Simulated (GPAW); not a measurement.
# A resonance of the Ru L₃ edge of NbRu (Pm-3m) against bond length

The cell was scaled uniformly, with the atoms at fixed fractional places, and the Ru L₃ spectrum of atom 1 (8 Nb at 2.76 Å and 6 Ru at 3.18 Å (cube and octahedron, as in bcc, site symmetry m-3m) at V × 1) was computed each time (GPAW, LDA, excited-electron core hole (neutral cell), 8-atom cell with 5.5 Å between holes, 6×6×6 k points, dipole transitions, Gaussian full width 2 eV up to 4 eV, rising linearly to 3.5 eV at 25 eV). One of the maxima over 12 eV that can be followed through the series is drawn at random; its energy counts from each run's own zero, the lowest empty level, and is refined by a parabola through three grid points.

| volume | nearest distance R (Å) | maximum (eV) |
| --- | --- | --- |
| V × 0.91 | 2.672 | 14.35 |
| V × 1 | 2.757 | 13.92 |
| V × 1.03 | 2.785 | ? |
| V × 1.09 | 2.838 | 13.49 |

Question: A scattering resonance should follow E = a + b/R². Fit this to the given rows and predict the maximum at V × 1.03.

With x = 1/R²: 0.14006, 0.13156 and 0.12416 Å⁻², mean 0.13193; the mean of E is 13.920 eV. Σ(x − x̄)(E − Ē) = 0.006837 and Σ(x − x̄)² = 0.0001266, so b = 54.0 eV Å² and a = 13.920 − 54.0 × 0.13193 = 6.80 eV. The line passes the given rows within 0.02 eV. At R = 2.785 Å, x = 0.12893 and E = 13.76 eV. The run gives 13.77 eV: the interpolation misses by -0.01 eV, against a total move of 0.86 eV over the series. The offset a shouldn't be read as the rule's energy origin: the zero itself moves with volume. Over so small a range of R any smooth trend fits this form. Only the L₃ part is meant: spin–orbit coupling of the core level isn't computed and the L₂ copy isn't added. The script folds with a Gaussian, whereas the core hole's own line is a Lorentzian, so the onset is too steep and the first peak too high.

Wall times in the study that this comes from, which may hold more runs than are used here (GPAW, LDA, NbRu, cutoff 430 eV), all on 2 MPI ranks of Arm Neoverse V1, shared host:

| run | atoms | k-mesh | spectrum's k-mesh | empty bands | core hole | wall time |
| --- | --- | --- | --- | --- | --- | --- |
| SCF | 2 | 8×8×8 | – | – | – | 9.7 s |
| core-level spectrum | 8 | 6×6×6 | 6×6×6 | 120 | XCH | 6.2 min |
| core-level spectrum | 8 | 6×6×6 | 6×6×6 | 113 | XCH | 5.4 min |
| core-level spectrum | 8 | 6×6×6 | 6×6×6 | 122 | XCH | 6.4 min |
| core-level spectrum | 8 | 5×5×5 | 6×6×6 | 127 | XCH | 6.2 min |

[Hosts, paths, dates, database ids (printed as entryN), source tags and the programs' standing remarks are cut or masked in the printed files.]

[Lists of maxima count a maximum above −3 eV only where it reaches 4 % of the highest in the window and stands out from its surroundings by 2 % of it (1.5 % where it reaches 55 %); shoulders and weaker maxima are passed over, and of the rest the first, up to two pre-edge ones and the few strongest are named.]
